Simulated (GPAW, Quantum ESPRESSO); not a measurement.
# O K-edge XANES of KClO3 (R3m), part 6 of 6

Aim: the O K edge of KClO3 (R3m) by two routes, a Lanczos recursion (XSpectra) and a sum over empty bands (GPAW), to see which features are robust.

Quantum ESPRESSO 7.5 and GPAW 26.7.0; core-hole supercells, plane-wave PAW LDA.

So far. Step 15 (Spectrum with FCH, O atom 3 (GPAW)): Main maxima below 24 eV (height): 0.2 eV (5.27), 7.0 eV (1.04), 10.8 eV (1.04) and 19.3 eV (0.98).  Step 15 (Spectrum with FCH, O atom 3 (GPAW)): The hole costs E(hole) − E(ground) = 532.49 eV, and the lowest empty level of the hole cell on the spectrum's mesh lies at 3.69 eV, which puts the zero at 536.18 eV. With the free-atom term of -8.83 eV for this edge, the photon energy is 527.35 eV.

## Step 16: Excitation energy, O atom 3 (GPAW)

Level of this step: plane-wave PAW DFT, LDA, self-consistent field (GPAW).

With the excited electron kept in the cell the system stays neutral, and the energy difference is an excitation energy by itself. In a small cell that electron takes up a good share of the lowest empty band, or all of one, which shifts the value from the true onset.

Changed against the first core-hole run: core hole to XCH, with the smearing that suits a partly filled band.

scf.py

```python
import numpy as np
from ase import Atoms
from ase.parallel import parprint, paropen
from gpaw import GPAW, PW, FermiDirac, Mixer, MixerDif, setup_paths
from gpaw.test import gen
setup_paths.insert(0, '.')
gen('O', name='fch1s', xcname='LDA', corehole=(1, 0, 1), write_xml=True)
from gpaw.mpi import world
world.barrier()

atoms = Atoms('K2Cl2O6',
    cell=[[-5.8240164, 0, 0],
     [2.9120082, -5.04374615, 0],
     [2.9120082, -1.68124872, 6.0698068]],
    scaled_positions=[[0.4907315, 0.5092685, 0.4721945],
     [0.9907315, 0.0092685, 0.9721945],
     [0.244568, 0.755432, 0.733704],
     [0.744568, 0.255432, 0.233704],
     [0.4144305, 0.0016785, 0.8271825],
     [0.9144305, 0.5016785, 0.3271825],
     [0.4144305, 0.5855695, 0.8271825],
     [0.9144305, 0.0855695, 0.3271825],
     [0.9983215, 0.5855695, 0.8271825],
     [0.4983215, 0.0855695, 0.3271825]],
    pbc=True)
atoms.calc = calc = GPAW(legacy_gpaw=True, mode=PW(500), xc='LDA', setups={4: 'fch1s'},
    kpts={'size': (4, 4, 4), 'gamma': True}, occupations=FermiDirac(0.04),
    charge=-1, mixer=Mixer(0.1, 5, 50), maxiter=150,
    convergence={'density': 0.0001}, txt='scf.txt')
energy = atoms.get_potential_energy() + calc.get_reference_energy()
ef = calc.get_fermi_level()
out = dict(energy=energy, fermi=ef, forces=atoms.get_forces().tolist())
parprint(f'all-electron energy {energy:.4f} eV, Fermi level {ef:.4f} eV')
ev = np.array([[calc.get_eigenvalues(k, s) for k in range(len(calc.get_ibz_k_points()))] for s in range(calc.get_number_of_spins())])
out['homo'], out['lumo'], out['counts'] = ev[ev < ef].max(), ev[ev > ef].min(), sorted(set((ev < ef).sum((0, 2)).tolist()))
out['filled'] = (ev[:, 0] < ef).sum(1).tolist()
import json
with paropen('out.json', 'w') as f:
    json.dump(out, f)
```

The run is started by

```bash
OMP_NUM_THREADS=1 mpirun -n 4 gpaw python scf.py
```

Numbers of over 12 decimals in the logs are rounded to 6 here.

The program printed:

```text
Input parameters:
  charge: -1
  convergence: {density: 0.0001}
  kpts: {gamma: True,
         size: (4, 4, 4)}
  maxiter: 150
  mixer: {backend: pulay,
          beta: 0.1,
          method: separate,
          nmaxold: 5,
          weight: 50}
  mode: {ecut: 500.0,
         name: pw}
  occupations: {fixmagmom: False,
                name: fermi-dirac,
                width: 0.04}
  setups: {4: fch1s}

Initialize ...

[...]
<dir> UserWarning: Initial realspace grid (32,32,36) inconsistent with symmetries.
  warnings.warn(
<dir> UserWarning: Initial realspace grid (32,32,36) inconsistent with symmetries.
  warnings.warn(
<dir> UserWarning: Using symmetrized grid: (36,36,36).

  warnings.warn('Using symmetrized grid: ({},{},{}).\n'.format(*N_c))
<dir> UserWarning: Using symmetrized grid: (36,36,36).

  warnings.warn('Using symmetrized grid: ({},{},{}).\n'.format(*N_c))
all-electron energy -69397.4605 eV, Fermi level 5.5156 eV
[key lines of the parts left out:]
Converged after 19 iterations.
Dipole moment: (-13.545676, 7.889400, 6.194969) |e|*Ang
Free energy:    -61.094006
Fermi level: 5.51557
```

The total-energy difference is 537.21 eV. With the free-atom term of -8.83 eV for this edge, the photon energy is 528.38 eV.

## Step 17: The two programs side by side

The line shapes differ (Lorentzian half width 0.4 eV up to 4 eV, rising linearly to 1.75 eV at 25 eV (not a setting of the program: the run's 0.4 eV curve was folded afterwards with a further Lorentzian above 4 eV), against Gaussian full width 0.9 eV up to 4 eV, rising linearly to 3.5 eV at 25 eV), so both get a further Gaussian of 1.5 eV full width before they are compared; the Lorentzian tails remain.

| E (eV) | XSpectra | GPAW |
| --- | --- | --- |
| -2.00 | 0.28 | 0.04 |
| -1.25 | 0.71 | 0.42 |
| -0.50 | 1.82 | 1.84 |
| 0.25 | 2.84 | 3.23 |
| 1.00 | 2.58 | 2.86 |
| 1.75 | 1.78 | 1.75 |
| 2.50 | 1.04 | 0.81 |
| 3.25 | 0.72 | 0.47 |
| 4.00 | 0.71 | 0.51 |
| 4.75 | 0.78 | 0.64 |
| 5.50 | 0.89 | 0.81 |
| 6.25 | 0.96 | 0.93 |
| 7.00 | 0.98 | 0.95 |
| 7.75 | 0.93 | 0.88 |
| 8.50 | 0.90 | 0.88 |
| 9.25 | 0.92 | 0.95 |
| 10.00 | 0.94 | 1.00 |
| 10.75 | 0.95 | 1.00 |
| 11.50 | 0.91 | 0.94 |
| 12.25 | 0.83 | 0.82 |
| 13.00 | 0.74 | 0.70 |
| 13.75 | 0.67 | 0.60 |
| 14.50 | 0.63 | 0.55 |
| 15.25 | 0.62 | 0.56 |
| 16.00 | 0.65 | 0.63 |
| 16.75 | 0.69 | 0.72 |
| 17.50 | 0.74 | 0.82 |
| 18.25 | 0.79 | 0.91 |
| 19.00 | 0.81 | 0.96 |
| 19.75 | 0.81 | 0.96 |
| 20.50 | 0.79 | 0.94 |
| 21.25 | 0.77 | 0.90 |
| 22.00 | 0.75 | 0.88 |
| 22.75 | 0.72 | 0.85 |
| 23.50 | 0.69 | 0.80 |
| 24.25 | 0.64 | 0.74 |
| 25.00 | 0.60 | 0.68 |
| 25.75 | 0.57 | 0.63 |
| 26.50 | 0.55 | 0.61 |
| 27.25 | 0.54 | 0.60 |
| 28.00 | 0.54 | 0.61 |
| 28.75 | 0.54 | 0.62 |
| 29.50 | 0.53 | 0.63 |
| 30.25 | 0.53 | 0.63 |
| 31.00 | 0.52 | 0.63 |
| 31.75 | 0.51 | 0.62 |

|  | XSpectra | GPAW |
| --- | --- | --- |
| k mesh of the spectrum | 5×5×5 | 5×5×5 |
| cutoff (eV) | 680 | 500 |
| highest intensity below 16 eV after the common broadening, eV (height) | 0.4 (2.89) | 0.4 (3.30) |
| zero, corrected photon energy (eV) | 527.1 | 527.4 |
| core time, hole field and spectrum | 37 min | – |

## Step 18: With and without the hole

XSpectra's curves. Both curves are counted from their own zero, so only the shift of weight within the empty states shows.

| E (eV) | no hole | FCH |
| --- | --- | --- |
| -2.0 | 0.12 | 0.20 |
| -1.0 | 0.26 | 0.55 |
| 0.0 | 1.13 | 3.82 |
| 1.0 | 2.56 | 2.38 |
| 2.0 | 2.54 | 1.41 |
| 3.0 | 0.89 | 0.60 |
| 4.0 | 0.99 | 0.63 |
| 5.0 | 1.35 | 0.68 |
| 6.0 | 0.72 | 0.95 |
| 7.0 | 0.79 | 1.12 |
| 8.0 | 0.75 | 0.78 |
| 9.0 | 0.79 | 0.96 |
| 10.0 | 1.09 | 0.87 |
| 11.0 | 0.93 | 1.13 |
| 12.0 | 0.72 | 0.86 |
| 13.0 | 0.61 | 0.78 |
| 14.0 | 0.59 | 0.54 |
| 15.0 | 0.56 | 0.57 |
| 16.0 | 0.64 | 0.63 |
| 17.0 | 0.66 | 0.67 |
| 18.0 | 0.79 | 0.84 |
| 19.0 | 0.76 | 0.96 |
| 20.0 | 0.78 | 0.91 |
| 21.0 | 0.89 | 0.87 |
| 22.0 | 0.76 | 0.77 |
| 23.0 | 0.64 | 0.92 |
| 24.0 | 0.55 | 0.72 |
| 25.0 | 0.51 | 0.61 |
| 26.0 | 0.55 | 0.54 |
| 27.0 | 0.50 | 0.58 |
| 28.0 | 0.55 | 0.51 |
| 29.0 | 0.54 | 0.57 |
| 30.0 | 0.47 | 0.59 |
| 31.0 | 0.47 | 0.57 |
| 32.0 | 0.46 | 0.51 |

With each curve scaled to its own mean, the area from −2 to 6 eV with the hole is 10.4 against 10.2, and the centre of weight from −1 to 20 eV moves by -0.1 eV (first and strongest maxima below 20 eV: 1.6 eV (2.79), 5.1 eV (1.37) and 9.8 eV (1.17) without the hole, 0.2 eV (4.61), 1.2 eV (2.47) and 11.2 eV (1.15) with it); the shape changes all the same, by 48 % r.m.s.

## Step 19: Results

```yaml
absorber_and_edge: O K, atom 3 of the ground-state input (counted from 1)
surroundings: 1 Cl at 1.51 Å (terminal, site symmetry m)
highest_intensity_below_16_ev_xspectra_narrow_line: 0.2 eV above the zero, height 4.61
photon_energy_of_the_zero_with_the_added_terms: 527.1 eV (raw 536.0 eV; LDA puts this hole about 4 eV below PBE, itself good to a few eV)
```

The two programs agree on the overall shape: 13 % r.m.s. remains over the first 14 eV after a relative shift of 0.0 eV, and their photon-energy zeros differ by 0.2 eV. What differs may come from the PAW partial waves, meshes, cutoffs and line shapes. In XSpectra the O K edge of atom 3, with 1 Cl at 1.51 Å (terminal, site symmetry m), has its highest intensity of the first 16 eV at 0.2 eV above the zero, near 527 eV in photon energy (LDA puts this hole about 4 eV below PBE, itself good to a few eV), 4.6 times the mean level of the first 20 eV (Lorentzian half width 0.4 eV). In XSpectra: With each curve scaled to its own mean, the area from −2 to 6 eV with the hole is 10.4 against 10.2, and the centre of weight from −1 to 20 eV moves by -0.1 eV (first and strongest maxima below 20 eV: 1.6 eV (2.79), 5.1 eV (1.37) and 9.8 eV (1.17) without the hole, 0.2 eV (4.61), 1.2 eV (2.47) and 11.2 eV (1.15) with it); the shape changes all the same, by 48 % r.m.s. In GPAW: With each curve scaled to its own mean, the area from −2 to 6 eV with the hole is 10.1 against 10.1, and the centre of weight from −1 to 20 eV moves by -0.1 eV (first and strongest maxima below 20 eV: 1.6 eV (3.16), 4.9 eV (1.38) and 9.7 eV (1.11) without the hole, 0.2 eV (5.27), 7.0 eV (1.04) and 10.8 eV (1.04) with it); the shape changes all the same, by 54 % r.m.s. In XSpectra the neutral-cell energy lies +1.0 eV from the charged-cell zero, a gap made of the charged-cell error and of where the added electron settles. In GPAW the neutral-cell energy lies +1.0 eV from the charged-cell zero, a gap made of the charged-cell error and of where the added electron settles. In XSpectra, at the O K edge of atom 3 polarisation matters most near 0.2 eV, where the curves differ by 3.2 on this scale. The holes are only 5.8 Å apart, so the shape is probably not converged with cell size; no larger cell was run here. Lifetime broadening is put in by hand, and intensities beyond about 20 eV depend on it and on the partial waves. The structure is a computed Materials Project entry and may be a hypothetical form.

[Banner, clock and machine lines of the logs are left out without a mark of their own.]

[Logs are printed without paths, hosts, clocks, repeated set-up lines and the standing remarks that a program may print on its own settings, such as how far it seeks lower states.]

[Hosts, paths, dates, database ids (printed as entryN), source tags and the programs' standing remarks are cut or masked in the printed files.]

[Lists of maxima count a maximum above −3 eV only where it reaches 4 % of the highest in the window and stands out from its surroundings by 2 % of it (1.5 % where it reaches 55 %); shoulders and weaker maxima are passed over, and of the rest the first, up to two pre-edge ones and the few strongest are named.]
